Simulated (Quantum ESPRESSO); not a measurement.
## BaO (Fm-3m): phonons by level of theory

Aim: how far do the phonons of BaO (Fm-3m) hang on the functional and the potentials?

Program: Quantum ESPRESSO 7.5. Level of theory: DFT LDA, scalar-relativistic, plane waves, PseudoDojo norm-conserving pseudopotentials. Results are calculated unless marked as measured.

The database entry behind the starting cell differs from later determinations by our own check (0.1 to 0.3 % short, probably kX units), so it need not match the best structure at ambient conditions.

### 1. The structure

Symmetry: Fm-3m, No. 225, cubic system. The conventional cell has a = 5.523 Å, b = 5.523 Å, c = 5.523 Å, α = 90.00°, β = 90.00°, γ = 90.00°. Nearest to Ba lie 6 O at 2.76 Å. Nearest to O lie 6 Ba at 2.76 Å. Farther neighbours and most contacts between anions are not listed.

### 2. A first look

A cheap run with smearing and empty bands tells whether the crystal has a gap, which decides between fixed occupations and smearing later on.

File probe.in:

```
 &control
    calculation='scf',
    prefix='x',
    outdir='./tmp',
    pseudo_dir='./pseudo',
    tprnfor=.true.,
    tstress=.true.,
    verbosity='high',
 /
 &system
    ibrav=0,
    nat=2,
    ntyp=2,
    ecutwfc=84.0,
    occupations='smearing',
    smearing='gaussian',
    degauss=0.01,
 /
 &electrons
    conv_thr=1.0d-07,
    mixing_beta=0.7,
    electron_maxstep=100,
 /
ATOMIC_SPECIES
 Ba    137.3270  Ba.upf
 O      15.9990  O.upf
CELL_PARAMETERS angstrom
     0.000000000    2.761500000    2.761500000
     2.761500000    0.000000000    2.761500000
     2.761500000    2.761500000    0.000000000
ATOMIC_POSITIONS crystal
 Ba     0.000000000   0.000000000   0.000000000
 O      0.500000000   0.500000000   0.500000000
K_POINTS automatic
 6 6 6 0 0 0
```

Started as:

```bash
$ OMP_NUM_THREADS=1 mpirun -n 4 pw.x -nk 4 -in probe.in > probe.out
```

The log of the run:

```text
[banners, grids, parts of the stress and lines that vanish by symmetry left out]
Program PWSCF v.7.5
     Message from routine setup:
     using ibrav=0 with symmetry is DISCOURAGED, use correct ibrav instead
[...]
kinetic-energy cutoff     =      84.0000  Ry
     charge density cutoff     =     336.0000  Ry
     scf convergence threshold =      1.0E-07
[...]
Exchange-correlation= SLA  PW   NOGX NOGC
                           (   1   4   0   0   0   0   0)
[...]
48 Sym. Ops., with inversion, found
[...]
(     0          1          0      )
                  (     0          0          1      )
[...]
( -0.0000000  1.0000000  0.0000000 )
                  ( -0.0000000  0.0000000  1.0000000 )
[...]
(     1          0         -1      )
                  (     0          0         -1      )
[...]
(  0.0000000 -1.0000000 -0.0000000 )
[...]
(    -1          1          0      )
                  (     0          1         -1      )
[...]
( -1.0000000  0.0000000 -0.0000000 )
                  ( -0.0000000  1.0000000 -0.0000000 )
[...]
number of k points=    16  Gaussian smearing, width (Ry)=  0.0100
[...]
End of self-consistent calculation
[...]
the Fermi energy is     9.2302 ev
!    total energy              =     -89.57430416 Ry
[...]
convergence has been achieved in  10 iterations
[...]
atom    1 type  1   force =     0.00000000    0.00000000   -0.00000000
     atom    2 type  2   force =     0.00000000    0.00000000    0.00000000
[...]
Total force =     0.000000     Total SCF correction =     0.000000
[...]
total   stress  (Ry/bohr**3)                   (kbar)     P=      -30.54
[...]
XML data file, charge density, pseudopotentials, collected wavefunctions

   JOB DONE.
```

Elapsed: 4.2 s, on 4 MPI ranks of Intel Xeon at 2.70GHz, shared host.

Read from the output:

```
volume per atom   : 21.06 Å³
pressure          : -3.054 GPa
gap on the k-mesh : 1.846 eV
```

A gap of 1.8 eV opens on this mesh, so the crystal is taken as an insulator; the start stands at -3.1 GPa.

### 3. Relaxing the cell and atoms

The relaxation runs at a cutoff a fifth above that of the response, since stress converges more slowly with the basis than frequencies do. Forces and stress are brought to rest with tight thresholds.

File relax.in:

```
 &control
    calculation='vc-relax',
    prefix='x',
    outdir='./tmp',
    pseudo_dir='./pseudo',
    tprnfor=.true.,
    tstress=.true.,
    forc_conv_thr=2.0d-05,
    etot_conv_thr=1.0d-07,
    nstep=40,
 /
 &system
    ibrav=0,
    nat=2,
    ntyp=2,
    ecutwfc=101,
    occupations='fixed',
    nbnd=10,
 /
 &electrons
    conv_thr=1.0d-11,
    mixing_beta=0.7,
    electron_maxstep=100,
 /
 &ions
 /
 &cell
    press_conv_thr=0.2,
 /
ATOMIC_SPECIES
 Ba    137.3270  Ba.upf
 O      15.9990  O.upf
CELL_PARAMETERS angstrom
     0.000000000    2.761500000    2.761500000
     2.761500000    0.000000000    2.761500000
     2.761500000    2.761500000    0.000000000
ATOMIC_POSITIONS crystal
 Ba     0.000000000   0.000000000   0.000000000
 O      0.500000000   0.500000000   0.500000000
K_POINTS automatic
 8 8 8 0 0 0
```

Started as:

```bash
$ OMP_NUM_THREADS=1 mpirun -n 4 pw.x -nk 4 -in relax.in > relax.out
```

The log of the run:

```text
[banners, grids, parts of the stress and lines that vanish by symmetry left out]
[banner, memory and clock lines left out]
Program PWSCF v.7.5

[...]
kinetic-energy cutoff     =     101.0000  Ry
     charge density cutoff     =     404.0000  Ry
     scf convergence threshold =      1.0E-11
[...]
energy convergence thresh.=      1.0E-07
     force convergence thresh. =      2.0E-05
     press convergence thresh. =      2.0E-01
     Exchange-correlation= SLA  PW   NOGX NOGC
                           (   1   4   0   0   0   0   0)
[...]
48 Sym. Ops., with inversion, found
[...]
number of k points=    29
[...]
End of self-consistent calculation
[...]
highest occupied, lowest unoccupied level (ev):     8.3929   10.2403
!    total energy              =     -89.57432907 Ry
[...]
convergence has been achieved in  17 iterations
[...]
atom    1 type  1   force =    -0.00000000   -0.00000000    0.00000000
     atom    2 type  2   force =     0.00000000    0.00000000   -0.00000000
     Total force =     0.000000     Total SCF correction =     0.000000
[...]
total   stress  (Ry/bohr**3)                   (kbar)     P=      -30.19
[...]
number of bfgs steps    =   0
[...]
CELL_PARAMETERS (angstrom)
[...]
ATOMIC_POSITIONS (crystal)
Ba              -0.0000000000        0.0000000000       -0.0000000000
O                0.5000000000        0.5000000000        0.5000000000
[...]
New effective cutoffs (rho, wfc):  407.18  102.04
[...]
End of self-consistent calculation
[...]
highest occupied, lowest unoccupied level (ev):     8.6124   10.4024
!    total energy              =     -89.57505684 Ry
[...]
convergence has been achieved in   7 iterations
[...]
atom    1 type  1   force =     0.00000000    0.00000000    0.00000000
     atom    2 type  2   force =    -0.00000000    0.00000000    0.00000000
     Total force =     0.000000     Total SCF correction =     0.000000
[...]
total   stress  (Ry/bohr**3)                   (kbar)     P=      -18.84
[...]
number of bfgs steps    =   1
[...]
CELL_PARAMETERS (angstrom)
[...]
ATOMIC_POSITIONS (crystal)
Ba               0.0000000000        0.0000000000       -0.0000000000
O                0.5000000000        0.5000000000        0.5000000000
[...]
New effective cutoffs (rho, wfc):  413.55  103.64
[...]
End of self-consistent calculation
[...]
highest occupied, lowest unoccupied level (ev):     8.9529   10.6509
!    total energy              =     -89.57547929 Ry
[...]
convergence has been achieved in  10 iterations
[...]
atom    1 type  1   force =    -0.00000000   -0.00000000    0.00000000
     atom    2 type  2   force =    -0.00000000    0.00000000    0.00000000
     Total force =     0.000000     Total SCF correction =     0.000000
[...]
total   stress  (Ry/bohr**3)                   (kbar)     P=       -0.03
[...]
number of bfgs steps    =   2
[...]
small trust_radius: resetting bfgs history
[...]
CELL_PARAMETERS (angstrom)
[...]
ATOMIC_POSITIONS (crystal)
Ba               0.0000000000        0.0000000000       -0.0000000000
O                0.5000000000        0.5000000000        0.5000000000
[...]
New effective cutoffs (rho, wfc):  413.56  103.64
[...]
End of self-consistent calculation
[...]
highest occupied, lowest unoccupied level (ev):     8.9531   10.6511
!    total energy              =     -89.57547930 Ry
[...]
convergence has been achieved in   4 iterations
[...]
atom    1 type  1   force =     0.00000000    0.00000000   -0.00000000
     atom    2 type  2   force =    -0.00000000   -0.00000000    0.00000000
     Total force =     0.000000     Total SCF correction =     0.000000
[...]
total   stress  (Ry/bohr**3)                   (kbar)     P=       -0.02
[...]
bfgs converged in   4 scf cycles and   3 bfgs steps
[...]
End of BFGS Geometry Optimization
     Final enthalpy           =     -89.5754792952 Ry
     File ./tmp/x.bfgs deleted, as requested
[...]
CELL_PARAMETERS (angstrom)
[...]
ATOMIC_POSITIONS (crystal)
Ba               0.0000000000        0.0000000000       -0.0000000000
O                0.5000000000        0.5000000000        0.5000000000
[...]
Final scf calculation at the relaxed structure.
[...]
kinetic-energy cutoff     =     101.0000  Ry
     charge density cutoff     =     404.0000  Ry
     scf convergence threshold =      1.0E-13
[...]
press convergence thresh. =      2.0E-01
     Exchange-correlation= SLA  PW   NOGX NOGC
                           (   1   4   0   0   0   0   0)
[...]
48 Sym. Ops., with inversion, found
[...]
number of k points=    29
[...]
c_bands:  1 eigenvalues not converged
     c_bands:  1 eigenvalues not converged
     c_bands:  1 eigenvalues not converged
[...]
End of self-consistent calculation
[...]
highest occupied, lowest unoccupied level (ev):     8.9531   10.6511
!    total energy              =     -89.57547807 Ry
[...]
convergence has been achieved in  19 iterations
[...]
atom    1 type  1   force =     0.00000000    0.00000000   -0.00000000
     atom    2 type  2   force =     0.00000000    0.00000000    0.00000000
     Total force =     0.000000     Total SCF correction =     0.000000
[...]
total   stress  (Ry/bohr**3)                   (kbar)     P=       -0.02
[...]
XML data file, charge density, pseudopotentials, collected wavefunctions
```

It took 63 s on 4 MPI ranks; 4.2 min of CPU time.

Step by step:

```
step  energy less that of the first step (eV)  largest force (eV/Å)  pressure (GPa)  volume (Å³)
   1                                   0.0000                0.0000           -3.02        42.12
   2                                  -0.0099                0.0000           -1.88        41.47
   3                                  -0.0156                0.0000            0.00        40.52
   4                                  -0.0156                0.0000            0.00        40.52
   5                                  -0.0156                0.0000            0.00        40.52
```

```
conventional cell, symmetrised  before  after  change
                         a (Å)   5.523  5.452  -1.3 %
                         b (Å)   5.523  5.452  -1.3 %
                         c (Å)   5.523  5.452  -1.3 %
              volume (Å³/atom)   21.06  20.26  -3.8 %
```

The relaxed structure:

```
CELL_PARAMETERS angstrom
0.00000 2.72606 2.72606
2.72606 0.00000 2.72606
2.72606 2.72606 0.00000
ATOMIC_POSITIONS crystal
Ba 0.00000 0.00000 0.00000
O 0.50000 0.50000 0.50000
```

The last row of the table of steps is pw.x's closing run on a basis chosen anew for the final cell, so its energy can jump.

This step gave:

```yaml
volume_per_atom: 20.26 Å³
pressure: -0.002 GPa
gap_on_the_k_mesh: 1.698 eV
```

The volume changes by -3.8 % from the cell with which this run began.

### 4. Ground state

Perturbation theory inherits every error of the wavefunctions, so the threshold is set near the limit of the arithmetic. With a gap, occupations are fixed, which also allows the response to an electric field.

File scf.in:

```
 &control
    calculation='scf',
    prefix='x',
    outdir='./tmp',
    pseudo_dir='./pseudo',
    tprnfor=.true.,
    tstress=.true.,
 /
 &system
    ibrav=0,
    nat=2,
    ntyp=2,
    ecutwfc=84.0,
    occupations='fixed',
    nbnd=10,
 /
 &electrons
    conv_thr=1.0d-12,
    mixing_beta=0.7,
    electron_maxstep=100,
 /
ATOMIC_SPECIES
 Ba    137.3270  Ba.upf
 O      15.9990  O.upf
CELL_PARAMETERS angstrom
     0.000000000    2.726062677    2.726062677
     2.726062677    0.000000000    2.726062677
     2.726062677    2.726062677    0.000000000
ATOMIC_POSITIONS crystal
 Ba     0.000000000   0.000000000   0.000000000
 O      0.500000000   0.500000000   0.500000000
K_POINTS automatic
 8 8 8 0 0 0
```

Started as:

```bash
$ OMP_NUM_THREADS=1 mpirun -n 4 pw.x -nk 4 -in scf.in > scf.out
```

The log of the run:

```text
[banners, grids, parts of the stress and lines that vanish by symmetry left out]
[banner, memory and clock lines left out]
Program PWSCF v.7.5

[...]
kinetic-energy cutoff     =      84.0000  Ry
     charge density cutoff     =     336.0000  Ry
     scf convergence threshold =      1.0E-12
[...]
Exchange-correlation= SLA  PW   NOGX NOGC
                           (   1   4   0   0   0   0   0)
[...]
48 Sym. Ops., with inversion, found
[...]
number of k points=    29
[...]
End of self-consistent calculation
[...]
highest occupied, lowest unoccupied level (ev):     8.9531   10.6511
!    total energy              =     -89.57546099 Ry
[...]
convergence has been achieved in  17 iterations
[...]
atom    1 type  1   force =    -0.00000000   -0.00000000    0.00000000
     atom    2 type  2   force =     0.00000000    0.00000000    0.00000000
     Total force =     0.000000     Total SCF correction =     0.000000
[...]
total   stress  (Ry/bohr**3)                   (kbar)     P=       -0.19
[...]
XML data file, charge density, pseudopotentials, collected wavefunctions
```

Elapsed: 14 s, on 4 MPI ranks; 54 s of CPU time.

This step gave:

| Item | Value |
| --- | --- |
| pressure | -0.019 GPa |

The cell stands at -0.019 GPa, close enough for phonons.

[end of part 1 of 4]

[Host names and launcher messages were left out of these logs when they were recorded.]

[Logs are printed without paths, hosts, clocks, repeated set-up lines and the standing remarks that a program may print on its own settings, such as how far it seeks lower states.]

[Hosts, paths, dates, database ids (printed as entryN), source tags and the programs' standing remarks are cut or masked in the printed files.]
